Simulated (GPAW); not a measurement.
# Cu K ELNES/XANES of Cu2Se (Berzelianite, F-43m) from DFT, part 2 of 3

How does the Cu K edge of Cu2Se (Berzelianite, F-43m) move when the bonds are compressed or stretched?

GPAW 26.7.0; X-ray absorption from dipole matrix elements to empty bands, plane-wave PAW PBE.

So far. Step 2 (Ground state of the crystal): The mesh shows no gap, so the system is treated as a metal and the core electron is put at the Fermi level (neutral cell).

The database entry behind the starting cell is an old determination (1945), so it need not match the best structure at ambient conditions.

## 4. Spectrum with XCH, Cu atom 2

The holes are 5.8 Å apart. In GPAW the data set carries the hole's charge, so charge=0 means a charged cell and charge=-1 a neutral one. The excited electron is kept in the cell, where it fills the lowest empty states and screens the hole. After the field has converged, empty bands are computed with the density fixed and the dipole matrix elements are summed.

The absorber has 4 Cu at 2.53 Å and 6 Se at 2.92 Å (10-fold, site symmetry -43m).

Input file xas.py:

```python
import numpy as np
from ase import Atoms
from ase.parallel import parprint, paropen
from gpaw import GPAW, PW, FermiDirac, Mixer, MixerDif, setup_paths
from gpaw.test import gen
setup_paths.insert(0, '.')
gen('Cu', name='fch1s', xcname='PBE', corehole=(1, 0, 1), write_xml=True)
from gpaw.mpi import world
world.barrier()

atoms = Atoms('Se4Cu8',
    cell=[[0, 0, 5.84],
     [5.84, 0, 0],
     [0, 5.84, 0]],
    scaled_positions=[[0, 0, 0],
     [0, 0.5, 0.5],
     [0.5, 0.5, 0],
     [0.5, 0, 0.5],
     [0.5, 0.5, 0.5],
     [0.5, 0, 0],
     [0, 0, 0.5],
     [0, 0.5, 0],
     [0.75, 0.75, 0.75],
     [0.75, 0.25, 0.25],
     [0.25, 0.25, 0.75],
     [0.25, 0.75, 0.25]],
    pbc=True)
atoms.calc = calc = GPAW(legacy_gpaw=True, mode=PW(430, force_complex_dtype=True), xc='PBE', setups={4: 'fch1s'},
    kpts={'size': (4, 4, 4), 'gamma': True}, occupations=FermiDirac(0.1),
    charge=-1, mixer=Mixer(0.1, 5, 50), maxiter=150,
    convergence={'density': 0.0001, 'eigenstates': 1e-6}, txt='scf.txt')
energy = atoms.get_potential_energy() + calc.get_reference_energy()
ef = calc.get_fermi_level()
out = dict(energy=energy, fermi=ef, forces=atoms.get_forces().tolist())
parprint(f'all-electron energy {energy:.4f} eV, Fermi level {ef:.4f} eV')
ev = np.array([[calc.get_eigenvalues(k, s) for k in range(len(calc.get_ibz_k_points()))] for s in range(calc.get_number_of_spins())])
out['homo'], out['lumo'], out['counts'] = ev[ev < ef].max(), ev[ev > ef].min(), sorted(set((ev < ef).sum((0, 2)).tolist()))
out['filled'] = (ev[:, 0] < ef).sum(1).tolist()

from ase.units import Ha
from gpaw.xas import dipole_matrix_elements
nb = int(calc.get_number_of_electrons() / 2) + 121
top, nb = nb, nb + 8 + nb // 12
nscf = calc.fixed_density(kpts={'size': (5, 5, 5), 'gamma': True}, nbands=nb,
    convergence={'bands': top, 'eigenstates': 5e-3}, maxiter=60, txt='nscf.txt')
cell = atoms.cell.array
ops = [cell.T @ U.T @ np.linalg.inv(cell.T) for U in nscf.wfs.kd.symmetry.op_scc]
E = np.arange(-6, 34, 0.1)
fwhm = np.interp(E, [4, 25], [1.55, 3.5])
Y, X, zero, highest = 0, 0, 1e9, 1e9
for spin in range(nscf.get_number_of_spins()):
    wfs = nscf.wfs
    mine = wfs.bd.get_slice()  # this rank's bands
    A = dipole_matrix_elements(wfs.setups[4])
    eps = np.zeros((wfs.kd.nibzkpts, nb))
    d = np.zeros((3, A.shape[1], wfs.kd.nibzkpts, nb), complex)
    for kpt in wfs.kpt_u:
        if kpt.s == spin and 4 in kpt.P_ani:
            eps[kpt.k, mine] = kpt.eps_n * Ha
            d[:, :, kpt.k, mine] = (kpt.weight * wfs.nspins / 2) ** 0.5 * np.inner(A, kpt.P_ani[4])
    world.sum(eps)
    world.sum(d)
    T = np.einsum('amkn,bmkn->abkn', d, d.conj()).real
    T = sum(np.einsum('ai,ijkn,bj->abkn', R, T, R) for R in ops) / len(ops)
    empty = eps > ef
    zero, highest = min(zero, eps[empty].min()), min(highest, eps[:, top - 1].min())
    lines = [(eps, T, empty)] if spin == 0 else lines + [(eps, T, empty)]
for eps, T, empty in lines:
    f = np.einsum('aakn->akn', T).reshape(3, -1)
    x = eps.ravel() - zero
    w = np.interp(x, E, fwhm) / 2.35482
    g = np.exp(-0.5 * ((E[:, None] - x) / w) ** 2) / (w * (2 * np.pi) ** 0.5)
    Y = Y + (f * empty.ravel()) @ g.T
    X = X + (f * ~empty.ravel()) @ g.T
out.update(E=E.round(2).tolist(), xas=Y.tolist(), xes=X.tolist(), zero=zero, valid=highest - zero, nk=len(eps), nb=nb)
for i in range(0, len(E), 10):
    parprint(f'{E[i]:7.2f}', *(f'{v:10.3e}' for v in Y[:, i]))
import json
with paropen('out.json', 'w') as f:
    json.dump(out, f)
```

The run is started by

```console
$ OMP_NUM_THREADS=1 mpirun -n 4 gpaw python xas.py
```

Numbers of over 12 decimals in the logs are rounded to 6 here.

Output:

```text
Input parameters:
  charge: -1
  convergence: {density: 0.0001,
                eigenstates: 1e-06}
  kpts: {gamma: True,
         size: (4, 4, 4)}
  maxiter: 150
  mixer: {backend: pulay,
          beta: 0.1,
          method: separate,
          nmaxold: 5,
          weight: 50}
  mode: {ecut: 430.0,
         force_complex_dtype: True,
         name: pw}
  occupations: {fixmagmom: False,
                name: fermi-dirac,
                width: 0.1}
  setups: {4: fch1s}
  xc: PBE

Initialize ...

[... PAW data sets ...]

Reference energy: -615568.496523  # eV

Spin-paired calculation

[... convergence settings ...]
Symmetries present (total): 24
  [... symmetry matrices ...]

64 k-points: 4 x 4 x 4 Monkhorst-Pack grid + [1/8,1/8,1/8]
10 k-points in the irreducible part of the Brillouin zone
       k-points in crystal coordinates                weights
   0:     0.00000000    0.00000000    0.00000000          1/64
   1:     0.25000000    0.00000000    0.00000000          6/64
   2:     0.25000000    0.25000000    0.00000000         12/64
   3:     0.25000000    0.25000000    0.25000000          8/64
   4:     0.50000000    0.00000000    0.00000000          3/64
   5:     0.50000000    0.25000000    0.00000000         12/64
   6:     0.50000000    0.25000000    0.25000000         12/64
   7:     0.50000000    0.50000000    0.00000000          3/64
   8:     0.50000000    0.50000000    0.25000000          6/64
   9:     0.50000000    0.50000000    0.50000000          1/64

Wave functions: Plane wave expansion
  Cutoff energy: 430.000 eV
  Number of coefficients (min, max): 3959, 4076
  Pulay-stress correction: 0.000000 eV/Ang^3 (de/decut=0.000000)
  Using FFTW library
  Wavefunction extrapolation:
    Improved wavefunction reuse through dual PAW basis

Occupation numbers: Fermi-Dirac:
  width: 0.1000  # eV

Eigensolver
   Davidson(niter=2)

Densities:
  Coarse grid: 28*28*28 grid
  Fine grid: 56*56*56 grid
  Total Charge: 0.000000

Density mixing:
  Method: separate
  Backend: pulay
  Linear mixing parameter: 0.1
  old densities: 5
  Width of damping distribution: 1.1
  Damping of long wavelength oscillations: 50

[... Hamiltonian set-up ...]
Number of atoms: 12
Number of atomic orbitals: 88
Number of bands in calculation: 72
Number of valence electrons: 113
Bands to converge: occupied

... initialized

Initializing position-dependent things.

Density initialized from atomic densities
Creating initial wave functions:
  72 bands from LCAO basis set

                     Cu
            Cu
         Se     Cu
             Cu
       Cu      Se
                   Cu
         Cu     Se
       Se      Cu

Atomic positions and initial magnetic moments

Positions:
   0 Se     0.000000    0.000000    0.000000    ( 0.0000,  0.0000,  0.0000)
   1 Se     2.920000    2.920000    0.000000    ( 0.0000,  0.0000,  0.0000)
   2 Se     2.920000    0.000000    2.920000    ( 0.0000,  0.0000,  0.0000)
   3 Se     0.000000    2.920000    2.920000    ( 0.0000,  0.0000,  0.0000)
   4 Cu     2.920000    2.920000    2.920000    ( 0.0000,  0.0000,  0.0000)
   5 Cu     0.000000    0.000000    2.920000    ( 0.0000,  0.0000,  0.0000)
   6 Cu     0.000000    2.920000    0.000000    ( 0.0000,  0.0000,  0.0000)
   7 Cu     2.920000    0.000000    0.000000    ( 0.0000,  0.0000,  0.0000)
   8 Cu     4.380000    4.380000    4.380000    ( 0.0000,  0.0000,  0.0000)
   9 Cu     1.460000    1.460000    4.380000    ( 0.0000,  0.0000,  0.0000)
  10 Cu     1.460000    4.380000    1.460000    ( 0.0000,  0.0000,  0.0000)
  11 Cu     4.380000    1.460000    1.460000    ( 0.0000,  0.0000,  0.0000)

Unit cell:
           periodic     x           y           z      points  spacing
  1. axis:    yes    0.000000    0.000000    5.840000    28     0.2086
  2. axis:    yes    5.840000    0.000000    0.000000    28     0.2086
  3. axis:    yes    0.000000    5.840000    0.000000    28     0.2086

  Lengths:   5.840000   5.840000   5.840000
  Angles:   90.000000  90.000000  90.000000

Effective grid spacing dv^(1/3) = 0.2086

iter:   1   -58.353987
iter:   2   -51.346375   -1.16  -1.20
iter:   3   -50.094698   -1.45  -1.42
iter:   4   -49.873261   -1.82  -1.57
iter:   5   -49.803723   -3.08  -1.88
iter:   6   -49.794199   -2.41  -2.02
iter:   7   -49.772444c  -2.52  -2.25
iter:   8   -49.756962c  -3.07  -2.68
iter:   9   -49.753161c  -4.19  -2.87
iter:  10   -49.752402c  -4.81  -3.33
iter:  11   -49.752469c  -5.03  -3.46
iter:  12   -49.752489c  -5.78  -3.57
iter:  13   -49.752372c  -5.59  -3.68
iter:  14   -49.752431c  -6.29c -3.78
iter:  15   -49.752501c  -5.42  -3.91
iter:  16   -49.752484c  -6.88c -4.27c

Converged after 16 iterations.

Dipole moment: (-0.000000, -0.000000, -0.000000) |e|*Ang

Energy contributions relative to reference atoms: (reference = -615568.496523)

Kinetic:        -25.644131
Potential:      +11.434625
External:        +0.000000
XC:             -36.498324
Entropy (-ST):   -0.067933
Local:           +0.989313
SIC:             +0.000000
--------------------------
Free energy:    -49.786450
Extrapolated:   -49.752484

Showing only first 2 kpts
 Kpt  Band  Eigenvalues  Occupancy
  0    54      6.30234    1.99994
  0    55      6.61936    1.99848
  0    56      6.61936    1.99848
  0    57      6.61936    1.99848

  1    54      6.40754    1.99982
  1    55      6.40754    1.99982
  1    56      6.65763    1.99778
[...]
Fermi level: 7.33775

No gap
No difference between direct/indirect transitions

Forces in eV/Ang:
  0 Se    0.00000    0.00000    0.00000
  1 Se   -0.00000   -0.00000    0.00000
  2 Se   -0.00000   -0.00000   -0.00000
  3 Se   -0.00000   -0.00000   -0.00000
  4 Cu   -0.00000   -0.00000   -0.00000
  5 Cu    0.00000    0.00000    0.00000
  6 Cu    0.00000   -0.00000    0.00000
  7 Cu    0.00000    0.00000    0.00000
  8 Cu    0.06614    0.06614    0.06614
  9 Cu   -0.06614   -0.06614    0.06614
 10 Cu   -0.06614    0.06614   -0.06614
 11 Cu    0.06614   -0.06614   -0.06614
Scalar-relativistic atomic PBE calculation for Cu (Copper, Z=29)
Core hole in 1s state (1s occupation: 1.0)
600 radial gridpoints.
|------------------------------------------------|
|------------------------------------------------|
[... the atom generator's iteration count ...]

Energy contributions:
-------------------------
Kinetic:    +1339.230883
XC:           -59.085921
Potential:  -2603.275106
-------------------------
Total:      -1323.130144

state      eigenvalue         ekin         rmax
-----------------------------------------------
1s^1.0 :  -337.749668   427.515904        0.034
2s^2.0 :   -41.949698    83.421411        0.192
2p^6.0 :   -37.151166    82.498815        0.153
3s^2.0 :    -4.962940    18.427143        0.596
3p^6.0 :    -3.405141    16.536931        0.594
3d^10.0:    -0.734416    11.206530        0.565
4s^1.0 :    -0.505388     1.738100        2.014
4p^0.0 :    -0.286135     1.009037        2.555
-----------------------------------------------
(units: Bohr and Hartree)

Generating PAW setup
Kinetic energy of the core from tauc = 1236.428728
Cutoffs:
rc(s)=2.200
rc(p)=2.200
rc(d)=2.000
rc(vbar)=1.800
rc(comp)=2.000
rc(nct)=2.200

Kinetic energy of the core states: 1225.427485
Charge: 1.0
Core electrons: 17.0
Valence electrons: 11.0
Pseudo-core charge: 0.261589
Shape function alpha=2.500
Pseudo-electron charge 3.285352
state    eigenvalue         norm
--------------------------------
4s(1) :    -0.505388     1.106958
*s    :     0.494612
4p(0) :    -0.286135     1.011234
*p    :     0.713865
3d(10):    -0.734416     0.191681
*d    :     0.265584
--------------------------------

Diagonalizing with gridspacing h=0.050

state   all-electron     PAW
-------------------------------
4s:      -0.505388    -0.505531
4p:      -0.286135    -0.286235
3d:      -0.734416    -0.734846
*f:                   -0.019789
-------------------------------
all-electron energy -615618.2490 eV, Fermi level 7.3378 eV
[...]
31.00  1.744e-07  1.744e-07  1.744e-07
  32.00  1.637e-07  1.637e-07  1.637e-07
  33.00  1.615e-07  1.615e-07  1.615e-07
```

Elapsed: 34 s, on 4 MPI ranks of AMD EPYC 9R14 (Zen 4), shared host; peak memory 0.3 GiB; 2.2 min of CPU time.

The Cu K spectrum, Cu atom 2, excited-electron core hole (neutral cell) (energy from the lowest empty level; intensity scaled to a mean of 1 over the first 20 eV):

```csv
E (eV),intensity
-2.0,0.00
-1.5,0.01
-1.0,0.03
-0.5,0.11
0.0,0.25
0.5,0.39
1.0,0.47
1.5,0.53
2.0,0.68
2.5,0.88
3.0,1.07
3.5,1.29
4.0,1.50
4.5,1.49
5.0,1.33
5.5,1.23
6.0,1.25
6.5,1.24
7.0,1.11
7.5,0.94
8.0,0.83
8.5,0.82
9.0,0.84
9.5,0.83
10.0,0.79
10.5,0.76
11.0,0.78
11.5,0.82
12.0,0.86
12.5,0.89
13.0,0.90
13.5,0.90
14.0,0.91
14.5,0.94
15.0,0.99
15.5,1.06
16.0,1.13
16.5,1.20
17.0,1.25
17.5,1.29
18.0,1.30
18.5,1.28
19.0,1.24
19.5,1.18
20.0,1.09
20.5,0.99
21.0,0.88
21.5,0.79
22.0,0.74
22.5,0.72
23.0,0.73
23.5,0.77
24.0,0.81
24.5,0.85
25.0,0.89
25.5,0.92
26.0,0.95
26.5,0.96
27.0,0.98
27.5,1.00
28.0,1.03
28.5,1.06
29.0,1.08
29.5,1.09
30.0,1.08
30.5,1.05
31.0,1.02
31.5,0.98
```

Main maxima below 30 eV (height): 4.2 eV (1.53), 6.2 eV (1.26), 9.2 eV (0.84), 18.0 eV (1.30) and 29.4 eV (1.09). A K edge sees empty p states on the absorber.

The total-energy difference is 9009.84 eV. One term is added: -29.93 eV, since the hole is spin-paired here and a spin-polarised one costs that much less in the free atom (computed apart). The photon energy is then 8979.91 eV. The tabulated edge of the element is 8979 eV. The functional leaves an error of a few eV in such absolute values.

## 5. Supercell without a hole, the energy reference

The cell and mesh change for the next run, so it gets a reference energy of its own.

The cell differs from the one that the last finished run ended in (a 5.840 → 5.721 Å, b 5.840 → 5.721 Å, c 5.840 → 5.721 Å).

Input file scf.py:

```python
import numpy as np
from ase import Atoms
from ase.parallel import parprint, paropen
from gpaw import GPAW, PW, FermiDirac, Mixer, MixerDif, setup_paths
from gpaw.test import gen
setup_paths.insert(0, '.')
gen('Cu', name='nch1s', xcname='PBE', corehole=(1, 0, 0), write_xml=True)
from gpaw.mpi import world
world.barrier()

atoms = Atoms('Se4Cu8',
    cell=[[0, 0, 5.72078287],
     [5.72078287, 0, 0],
     [0, 5.72078287, 0]],
    scaled_positions=[[0, 0, 0],
     [0, 0.5, 0.5],
     [0.5, 0.5, 0],
     [0.5, 0, 0.5],
     [0.5, 0.5, 0.5],
     [0.5, 0, 0],
     [0, 0, 0.5],
     [0, 0.5, 0],
     [0.75, 0.75, 0.75],
     [0.75, 0.25, 0.25],
     [0.25, 0.25, 0.75],
     [0.25, 0.75, 0.25]],
    pbc=True)
atoms.calc = calc = GPAW(legacy_gpaw=True, mode=PW(430, force_complex_dtype=True), xc='PBE', setups={4: 'nch1s'},
    kpts={'size': (5, 5, 5), 'gamma': True}, occupations=FermiDirac(0.1),
    charge=0, mixer=Mixer(0.1, 5, 50), maxiter=150,
    convergence={'density': 0.0001, 'eigenstates': 1e-6}, txt='scf.txt')
energy = atoms.get_potential_energy() + calc.get_reference_energy()
ef = calc.get_fermi_level()
out = dict(energy=energy, fermi=ef, forces=atoms.get_forces().tolist())
parprint(f'all-electron energy {energy:.4f} eV, Fermi level {ef:.4f} eV')
ev = np.array([[calc.get_eigenvalues(k, s) for k in range(len(calc.get_ibz_k_points()))] for s in range(calc.get_number_of_spins())])
out['homo'], out['lumo'], out['counts'] = ev[ev < ef].max(), ev[ev > ef].min(), sorted(set((ev < ef).sum((0, 2)).tolist()))
out['filled'] = (ev[:, 0] < ef).sum(1).tolist()
import json
with paropen('out.json', 'w') as f:
    json.dump(out, f)
```

The run is started by

```console
$ OMP_NUM_THREADS=1 mpirun -n 4 gpaw python scf.py
```

Output:

```text
Input parameters:
  convergence: {density: 0.0001,
                eigenstates: 1e-06}
  kpts: {gamma: True,
         size: (5, 5, 5)}
  maxiter: 150
  mixer: {backend: pulay,
          beta: 0.1,
          method: separate,
          nmaxold: 5,
          weight: 50}
  mode: {ecut: 430.0,
         force_complex_dtype: True,
         name: pw}
  occupations: {fixmagmom: False,
                name: fermi-dirac,
[...]
*s    :     0.830641
4p(0) :    -0.025646     1.001365
*p    :     0.974354
3d(10):    -0.185175     0.276023
*d    :     0.814825
--------------------------------

Diagonalizing with gridspacing h=0.050

state   all-electron     PAW
-------------------------------
4s:      -0.169359    -0.169444
4p:      -0.025646    -0.025509
3d:      -0.185175    -0.185614
*f:                    0.070264
-------------------------------
all-electron energy -624627.9495 eV, Fermi level 7.6696 eV
[key lines of the parts left out:]
Converged after 12 iterations.
Dipole moment: (-0.000000, -0.000000, -0.000000) |e|*Ang
Free energy:    -42.232308
Fermi level: 7.66961
```

The job ended after 14 s (4 MPI ranks; peak memory 0.23 GiB).

Reference energy: -624627.949 eV with the cores included.

## 6. Spectrum with XCH, Cu atom 2

Shorter bonds are expected to push antibonding states and scattering resonances up, and longer ones down; the cell is scaled to test that.

Changed against the first core-hole run: volume scale from 1 to 0.94; the field's mesh follows (4×4×4 to 5×5×5).

Changes to xas.py since step 4:

```diff
@@ -11,5 +11,5 @@
 atoms = Atoms('Se4Cu8',
-    cell=[[0, 0, 5.84],
-     [5.84, 0, 0],
-     [0, 5.84, 0]],
+    cell=[[0, 0, 5.72078287],
+     [5.72078287, 0, 0],
+     [0, 5.72078287, 0]],
     scaled_positions=[[0, 0, 0],
@@ -28,3 +28,3 @@
 atoms.calc = calc = GPAW(legacy_gpaw=True, mode=PW(430, force_complex_dtype=True), xc='PBE', setups={4: 'fch1s'},
-    kpts={'size': (4, 4, 4), 'gamma': True}, occupations=FermiDirac(0.1),
+    kpts={'size': (5, 5, 5), 'gamma': True}, occupations=FermiDirac(0.1),
     charge=-1, mixer=Mixer(0.1, 5, 50), maxiter=150,
@@ -41,3 +41,3 @@
 from gpaw.xas import dipole_matrix_elements
-nb = int(calc.get_number_of_electrons() / 2) + 121
+nb = int(calc.get_number_of_electrons() / 2) + 114
 top, nb = nb, nb + 8 + nb // 12
```

The run is started by

```console
$ OMP_NUM_THREADS=1 mpirun -n 4 gpaw python xas.py
```

Output:

```text
Input parameters:
  charge: -1
  convergence: {density: 0.0001,
                eigenstates: 1e-06}
  kpts: {gamma: True,
         size: (5, 5, 5)}
  maxiter: 150
  mixer: {backend: pulay,
          beta: 0.1,
          method: separate,
          nmaxold: 5,
          weight: 50}
  mode: {ecut: 430.0,
         force_complex_dtype: True,
         name: pw}
  occupations: {fixmagmom: False,
[...]
*d    :     0.265584
--------------------------------

Diagonalizing with gridspacing h=0.050

state   all-electron     PAW
-------------------------------
4s:      -0.505388    -0.505531
4p:      -0.286135    -0.286235
3d:      -0.734416    -0.734846
*f:                   -0.019789
-------------------------------
all-electron energy -615617.9260 eV, Fermi level 8.2584 eV
[...]
32.00  1.754e-07  1.754e-07  1.754e-07
  33.00  1.628e-07  1.628e-07  1.628e-07
[key lines of the parts left out:]
Converged after 16 iterations.
Dipole moment: (-0.000000, 0.000000, -0.000000) |e|*Ang
Free energy:    -49.470577
Fermi level: 8.25839
```

Wall time 32 s (4 MPI ranks); peak memory 0.29 GiB; 2.1 min of CPU time.

| E (eV) | first run | this run |
| --- | --- | --- |
| -2.0 | 0.00 | 0.00 |
| -1.0 | 0.03 | 0.05 |
| 0.0 | 0.25 | 0.32 |
| 1.0 | 0.47 | 0.53 |
| 2.0 | 0.68 | 0.76 |
| 3.0 | 1.07 | 1.12 |
| 4.0 | 1.50 | 1.45 |
| 5.0 | 1.33 | 1.25 |
| 6.0 | 1.25 | 1.26 |
| 7.0 | 1.11 | 1.16 |
| 8.0 | 0.83 | 0.86 |
| 9.0 | 0.84 | 0.85 |
| 10.0 | 0.79 | 0.80 |
| 11.0 | 0.78 | 0.77 |
| 12.0 | 0.86 | 0.85 |
| 13.0 | 0.90 | 0.87 |
| 14.0 | 0.91 | 0.87 |
| 15.0 | 0.99 | 0.95 |
| 16.0 | 1.13 | 1.08 |
| 17.0 | 1.25 | 1.20 |
| 18.0 | 1.30 | 1.27 |
| 19.0 | 1.24 | 1.26 |
| 20.0 | 1.09 | 1.18 |
| 21.0 | 0.88 | 1.01 |
| 22.0 | 0.74 | 0.82 |
| 23.0 | 0.73 | 0.73 |
| 24.0 | 0.81 | 0.75 |
| 25.0 | 0.89 | 0.83 |
| 26.0 | 0.95 | 0.90 |
| 27.0 | 0.98 | 0.95 |
| 28.0 | 1.03 | 0.98 |
| 29.0 | 1.08 | 1.03 |
| 30.0 | 1.08 | 1.09 |
| 31.0 | 1.02 | 1.10 |

Against the first run the r.m.s. difference is 5 %. The highest intensity below 24 eV goes from 4.2 eV (1.53) to 4.2 eV (1.46).

The photon energy of the zero moves by +0.19 eV.

## 7. Supercell without a hole, the energy reference

The cell and mesh change for the next run, so it gets a reference energy of its own.

The cell differs from the one that the last finished run ended in (a 5.721 → 5.781 Å, b 5.721 → 5.781 Å, c 5.721 → 5.781 Å).

Changes to scf.py since step 5:

```diff
@@ -11,5 +11,5 @@
 atoms = Atoms('Se4Cu8',
-    cell=[[0, 0, 5.72078287],
-     [5.72078287, 0, 0],
-     [0, 5.72078287, 0]],
+    cell=[[0, 0, 5.78100607],
+     [5.78100607, 0, 0],
+     [0, 5.78100607, 0]],
     scaled_positions=[[0, 0, 0],
@@ -28,3 +28,3 @@
 atoms.calc = calc = GPAW(legacy_gpaw=True, mode=PW(430, force_complex_dtype=True), xc='PBE', setups={4: 'nch1s'},
-    kpts={'size': (5, 5, 5), 'gamma': True}, occupations=FermiDirac(0.1),
+    kpts={'size': (4, 4, 4), 'gamma': True}, occupations=FermiDirac(0.1),
     charge=0, mixer=Mixer(0.1, 5, 50), maxiter=150,
```

The run is started by

```console
$ OMP_NUM_THREADS=1 mpirun -n 4 gpaw python scf.py
```

Output:

```text
Input parameters:
  convergence: {density: 0.0001,
                eigenstates: 1e-06}
  kpts: {gamma: True,
         size: (4, 4, 4)}
  maxiter: 150
  mixer: {backend: pulay,
          beta: 0.1,
          method: separate,
          nmaxold: 5,
          weight: 50}
  mode: {ecut: 430.0,
         force_complex_dtype: True,
         name: pw}
  occupations: {fixmagmom: False,
                name: fermi-dirac,
[...]
*s    :     0.830641
4p(0) :    -0.025646     1.001365
*p    :     0.974354
3d(10):    -0.185175     0.276023
*d    :     0.814825
--------------------------------

Diagonalizing with gridspacing h=0.050

state   all-electron     PAW
-------------------------------
4s:      -0.169359    -0.169444
4p:      -0.025646    -0.025509
3d:      -0.185175    -0.185614
*f:                    0.070264
-------------------------------
all-electron energy -624628.0662 eV, Fermi level 7.2233 eV
[key lines of the parts left out:]
Converged after 12 iterations.
Dipole moment: (-0.000000, -0.000000, -0.000000) |e|*Ang
Free energy:    -42.354707
Fermi level: 7.22335
```

The job ended after 14 s (4 MPI ranks; peak memory 0.23 GiB).

Reference energy: -624628.066 eV with the cores included.

(Continued in part 3 of 3.)

[Banner, clock and machine lines of the logs are left out without a mark of their own.]

[Logs are printed without paths, hosts, clocks, repeated set-up lines and the standing remarks that a program may print on its own settings, such as how far it seeks lower states.]

[Hosts, paths, dates, database ids (printed as entryN), source tags and the programs' standing remarks are cut or masked in the printed files.]

[Lists of maxima count a maximum above −3 eV only where it reaches 4 % of the highest in the window and stands out from its surroundings by 2 % of it (1.5 % where it reaches 55 %); shoulders and weaker maxima are passed over, and of the rest the first, up to two pre-edge ones and the few strongest are named.]
